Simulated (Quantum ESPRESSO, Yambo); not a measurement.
# A GW chain in Yambo: NaYS2 (R-3m), part 2 of 3

How does a plane-wave GW calculation on NaYS2 (R-3m) run from the first input to the gap?

Quantum ESPRESSO 7.5 and Yambo 5.3.0; LDA and many-body steps on it, plane waves. Known limits of the many-body steps: not at the basis limit; no spin-orbit coupling.

So far. Step 2 (Ground state): The gap is indirect, with the least direct gap 0.82 eV higher. Step 3 (Bands along the symmetry lines): The gap is 2.103 eV, as in the run before at this level.

## 4. Empty states on the mesh, 4×4×4 mesh, 391 bands

Level of this step: DFT, LDA, plane waves, norm-conserving pseudopotentials (Quantum ESPRESSO).

The sums over transitions need many empty states on a uniform mesh; this step solves for them.

Contents of pw.in:

```
&control
  calculation = 'nscf'
  prefix = 'x'
  outdir = 'o'
  pseudo_dir = 'pseudo'
/
&system
  ibrav = 0
  nat = 4
  ntyp = 3
  ecutwfc = 76.0
  nbnd = 391
  force_symmorphic = .true.
/
&electrons
  conv_thr = 1e-9
  electron_maxstep = 80
  diago_full_acc = .true.
  diago_thr_init = 5e-6
/
ATOMIC_SPECIES
  Na 22.99 Na.upf
  Y 88.906 Y.upf
  S 32.06 S.upf
CELL_PARAMETERS angstrom
  1.9802000000 1.1432690030 6.6223333333
  -1.9802000000 1.1432690030 6.6223333333
  -0.0000000000 -2.2865380061 6.6223333333
ATOMIC_POSITIONS crystal
  Na 0.0000000000 0.0000000000 0.0000000000
  Y 0.5000000000 0.5000000000 0.5000000000
  S 0.2426000000 0.2426000000 0.2426000000
  S 0.7574000000 0.7574000000 0.7574000000
K_POINTS automatic
  4 4 4 0 0 0
```

Command:

```console
$ OMP_NUM_THREADS=1 mpirun -n 4 pw.x -nk 4 -in pw.in > pw.out
```

The program printed:

```text
[banner, memory and clock lines left out]
Program PWSCF v.7.5 starts

     Atomic positions and unit cell read from directory:
     o/x.save/

     Message from routine setup:
     using ibrav=0 with symmetry is DISCOURAGED, use correct ibrav instead

     G-vector sticks info

     bravais-lattice index     =            0
     lattice parameter (alat)  =      13.2394  a.u.
     unit-cell volume          =     607.0387 (a.u.)^3
     number of atoms/cell      =            4
     number of atomic types    =            3
     number of electrons       =        32.00
     number of Kohn-Sham states=          391
     kinetic-energy cutoff     =      76.0000  Ry
     charge density cutoff     =     304.0000  Ry
     Exchange-correlation= SLA  PW   NOGX NOGC
                           (   1   4   0   0   0   0   0)

     celldm(1)=  13.239356  celldm(2)=   0.000000  celldm(3)=   0.000000
     celldm(4)=   0.000000  celldm(5)=   0.000000  celldm(6)=   0.000000

     crystal axes: (cart. coord. in units of alat)
               a(1) = (   0.282645   0.163185   0.945242 )
               a(2) = (  -0.282645   0.163185   0.945242 )
               a(3) = (  -0.000000  -0.326370   0.945242 )

     reciprocal axes: (cart. coord. in units 2 pi/alat)
               b(1) = (  1.769005  1.021335  0.352643 )
               b(2) = ( -1.769005  1.021335  0.352643 )
               b(3) = (  0.000000 -2.042671  0.352643 )
     Pseudo is Norm-conserving, Zval =  9.0
     Generated using ONCVPSP code by D. R. Hamann
     Using radial grid of 1968 points,  4 beta functions with:
     Pseudo is Norm-conserving + core correction, Zval = 11.0
     Generated using ONCVPSP code by D. R. Hamann
     Using radial grid of 1724 points,  6 beta functions with:
     Pseudo is Norm-conserving + core correction, Zval =  6.0
     Generated using ONCVPSP code by D. R. Hamann
     Using radial grid of 1132 points,  6 beta functions with:
     Na                9.00    22.99000     Na( 1.00)
     Y                11.00    88.90600     Y ( 1.00)
     S                 6.00    32.06000     S ( 1.00)

     12 Sym. Ops., with inversion, found

   Cartesian axes

     site n.     atom                  positions (alat units)
         1        Na     tau(   1) = (   0.0000000   0.0000000   0.0000000  )
         2        Y      tau(   2) = (   0.0000000  -0.0000000   1.4178631  )
         3        S      tau(   3) = (   0.0000000  -0.0000000   0.6879472  )
         4        S      tau(   4) = (   0.0000000  -0.0000000   2.1477790  )

     number of k points=    13
                       cart. coord. in units 2pi/alat
        k(    1) = (   0.0000000   0.0000000   0.0000000), wk =   0.0312500
        k(    2) = (   0.0000000  -0.5106676   0.0881608), wk =   0.1875000
        k(    3) = (   0.0000000   1.0213353  -0.1763217), wk =   0.0937500
[...]
k(   12) = (   1.3267534   0.2553338  -0.1763217), wk =   0.1875000
        k(   13) = (   0.0000000   0.0000000  -0.5289650), wk =   0.0312500

     Dense  grid:    54279 G-vectors     FFT dimensions: (  75,  75,  75)

     The potential is recalculated from file :
     o/x.save/charge-density

     Starting wfcs are   23 randomized atomic wfcs +  368 random wfcs

     Band Structure Calculation

     End of band structure calculation

          k = 0.0000 0.0000 0.0000 (  6809 PWs)   bands (ev):

   -44.3151 -35.7603 -16.8296 -16.8187 -16.8187 -15.8907 -15.7282 -15.7282
    -6.0137  -5.0527   2.1255   3.8738   3.8738   5.3433   5.4987   5.4987
     8.8520   8.8520   9.2726   9.3799  10.7767  11.2365  11.2365  14.2906
[...]
[... 37 further rows ...]
[...]
147.3871 148.2135 148.2135 148.2868 148.2868 148.5998 148.8067

          k = 0.0000-0.5107 0.0882 (  6807 PWs)   bands (ev):

[...]
[... 37 further rows ...]
[...]
146.1393 146.1475 146.3828 146.4274 146.8420 147.0928 147.2385

          k = 0.0000 1.0213-0.1763 (  6788 PWs)   bands (ev):

[...]
41.2137  41.7550  41.8339  42.2313  43.1700  43.5495  43.7349  44.1808
     [... 37 further rows ...]
   141.6941 142.0759 142.3564 142.3567 142.7276 142.7969 142.9512 143.0145
   143.4842 143.6736 144.5844 145.1657 145.2739 145.3268 145.8802

          k =-0.4423-0.2553 0.1763 (  6794 PWs)   bands (ev):

     [... further k-points ...]

     highest occupied, lowest unoccupied level (ev):     5.4987    7.6017

     XML data file, pseudopotentials, collected wavefunctions
```

Run time: 4 min. Hardware: 4 MPI ranks of Arm Neoverse V1, shared host; peak memory 1.2 GiB.

This step gave:

| Quantity | Value |
| --- | --- |
| gap | 2.103 eV |
| k of the valence top | 0, 0, 0 |
| k of the conduction bottom | 0, -0.5, -0.5 |
| least direct gap | 2.926 eV |
| k points computed | 13 |
| lowest point of the top converged band, above the valence top | 139.5628 eV |

On this mesh the gap is 2.103 eV.

## 5. Conversion and set-up

This step: Yambo 5.3.0; conversion and set-up on LDA, plane waves, norm-conserving pseudopotentials.

The states are converted to the many-body program's format and the q mesh is built.

Command:

```console
$ (cd o/x.save; p2y > p2y.log; mv SAVE ../..); yambo > setup.log
```

The program printed:

```text
 Yambo, version 5.3.0

 [02] CORE Variables Setup
 =========================

  [02.01] Unit cells
  ==================

  Cell kind             :  Unknown
  Atoms in the cell     :  Na  Y  S
  number of Na atoms    :  1
  number of Y  atoms    :  1
  number of S  atoms    :  2

  List of atomic masses
  Mass of Na    :  22.99000
  Mass of Y     :  88.90600
  Mass of S     :  32.06000

  List of atomic coordinates    : [cc]
  Na1       :  0.000000  0.000000  0.000000  order 1
  Y1       :   0.0000     -0.94486E-10   18.772      order 2
  S1       :  0.34342E-16 -0.45845E-10   9.1080      order 3
  S2       :  0.45529E-16 -0.14313E-09   28.435      order 4

  Alat factors          :  12.51440  12.51440  12.51440 [a.u.]
  Direct lattice volume :  607.0387 [a.u.]
  Direct lattice vectors:  A[ 1 ]  A[ 2 ]  A[ 3 ]
   A[ 1 ]:  0.299018  0.172638  1.000000  [iru]
    3.74204   2.16047  12.51440  [cc]
   A[ 2 ]: -0.299018  0.172638  1.000000  [iru]
   -3.74204   2.16047  12.51440  [cc]
   A[ 3 ]: -0.000000 -0.345277  1.000000  [iru]
   -0.00000  -4.32093  12.51440  [cc]

  Recip. lattice volume :  0.408623 [a.u.]
  Recip. lattice vectors:  B[ 1 ]  B[ 2 ]  B[ 3 ]
   B[ 1 ]:  1.672137  0.965409  0.333333  [iku]
   0.839541  0.484709  0.167359  [cc]
   B[ 2 ]: -1.672137  0.965409  0.333333  [iku]
  -0.839541  0.484709  0.167359  [cc]
   B[ 3 ]:  0.18815E-16  -1.9308      0.33333      [iku]
   0.94468E-17 -0.96942      0.16736      [cc]

  [02.02] Symmetries
  ==================

  Inversion symmetry    : yes
  Spatial inversion     : yes
  Inversion index       :   7
  K-space Time-reversal : no
  Magnetic symmetries   : no
  Group table correct   : yes
  Symmetries units      :  [cc]

   [S  1]:   1.0000     -0.14296E-16  0.61493E-16 -0.16987E-16   1.0000      0.64686E-16  0.22402E-18 -0.96411E-17   1.0000
   [S  2]:   1.0000      0.14296E-16 -0.61493E-16 -0.16987E-16  -1.0000     -0.64686E-16  0.22402E-18  0.96411E-17  -1.0000
   [S  3]: -0.50000      0.86603      0.61493E-16 -0.86603     -0.50000      0.64686E-16 -0.43591E-11 -0.75502E-11   1.0000
[...]
[S 11]:  0.50000      0.86603      0.61493E-16  0.86603     -0.50000      0.64686E-16  0.43591E-11 -0.75502E-11   1.0000
   [S 12]:  0.50000     -0.86603      0.61493E-16 -0.86603     -0.50000      0.64686E-16 -0.43591E-11 -0.75502E-11   1.0000

  [02.03] Reciprocal space
  ========================

  nG shells         :   3928
  nG charge         :   54279
  nG WFs            :   8564
  nC WFs            :   6809
  G-vecs. in first 80 shells:  [ Number ]
     1    3    9   11   17   23   29   31   37
    43   49   61   67   73   85   91   93   99
   105  111  123  129  135  141  143  149  155
[...]
603   609   615   627   639   645   657   663
  ...
  Shell energy in first 80 shells:  [ mHa ]
[...]
K [ 9]         [rlu]:  0.250000  0.250000 -0.500000
[...]
K [10]         [rlu]:  0.250000  0.250000 -0.250000
[...]
K [11]         [rlu]:  0.250000 -0.500000 -0.500000
[...]
K [12]         [rlu]:  0.250000 -0.500000 -0.250000
         WF components:   6792
  K [13]         [rlu]: -0.500000 -0.500000 -0.500000
         WF components:   6796

  [02.05] Energies & Occupations
  ==============================

  [X] === General ===
  [X] Electronic Temperature                        :  0.000000  0.000000 [eV K]
  [X] Bosonic    Temperature                        :  0.000000  0.000000 [eV K]
  [X] Finite Temperature mode                       : no
  [X] El. density                                   :  0.35574E+24 [cm-3]
  [X] Fermi Level                                   :  5.498658 [eV]

  [X] === Gaps and Widths ===
  [X] Conduction Band Min                           :  2.103043 [eV]
  [X] Valence Band Max                              :  0.000000 [eV]
  [X] Filled Bands                                  :  16
  [X] Empty Bands                                   :    17   391
  [X] Direct Gap                                    :  2.926303 [eV]
  [X] Direct Gap localized at k                     :   7
  [X] Indirect Gap                                  :  2.103043 [eV]
  [X] Indirect Gap between kpts                     :   1   7
  [X] Last valence band width                       :  1.088757 [eV]
  [X] 1st conduction band width                     :  1.632824 [eV]

  E @ K [ 1]:  [eV]
  -49.81379 -41.25891 -22.32830 -22.31738 -22.31738 -21.38931 -21.22681 -21.22681
[...]
occ @ K [ 1]
[...]
E @ K [ 2]:  [eV]
[...]
occ @ K [ 2]
[...]
E @ K [ 3]:  [eV]
[...]
occ @ K [ 3]
[...]
E @ K [ 8]:  [eV]
[...]
occ @ K [ 8]
[...]
E @ K [ 9]:  [eV]
[...]
occ @ K [ 9]
[...]
E @ K [10]:  [eV]
[...]
occ @ K [10]
[...]
E @ K [11]:  [eV]
[...]
occ @ K [11]
[...]
E @ K [12]:  [eV]
[...]
occ @ K [12]
[...]
E @ K [13]:  [eV]
[...]
occ @ K [13]
[...]
0.000000  0.000000  0.000000  0.000000  0.000000  0.000000  0.000000  0.000000
   0.000000  0.000000  0.000000  0.000000  0.000000  0.000000  0.000000  0.000000

 [03] Transferred momenta grid and indexing
 ==========================================

 IBZ Q-points                                      :  13
 BZ  Q-points                                      :   64

 K/Q-points units:
 rlu = crystal or reduced units; cc = cartesian coordinates; iku = interal k-units

 Q [ 1]         [rlu]:  0.000000  0.000000  0.000000
 Q [ 2]         [rlu]: -0.73332E-16 -0.73332E-16  0.25000
 Q [ 3]         [rlu]:  0.63513E-16  0.63513E-16 -0.50000
[...]
Q [ 8]         [rlu]:  0.250000  0.250000  0.250000
 Q [ 9]         [rlu]:  0.250000  0.250000  0.500000
 Q [10]         [rlu]:  0.250000  0.250000 -0.250000
 Q [11]         [rlu]:  0.250000  0.500000  0.500000
 Q [12]         [rlu]:  0.250000  0.500000  0.750000
 Q [13]         [rlu]: -0.500000 -0.500000 -0.500000

  [03.01] X indexes
  =================

   [03.01.01] Sigma indexes
   ========================

 [06] Game Over & Game summary
```

[end of part 2 of 3]

[Paths, hosts, dates, memory and timing lines, banners, echoed tables and standing remarks are left out of the program output.]

[Logs are printed without paths, hosts, clocks, repeated set-up lines and the standing remarks that a program may print on its own settings, such as how far it seeks lower states.]

[Runs of the session that timed out or met a known fault of the program may be left out.]

[Hosts, paths, dates, database ids (printed as entryN), source tags and the programs' standing remarks are cut or masked in the printed files.]
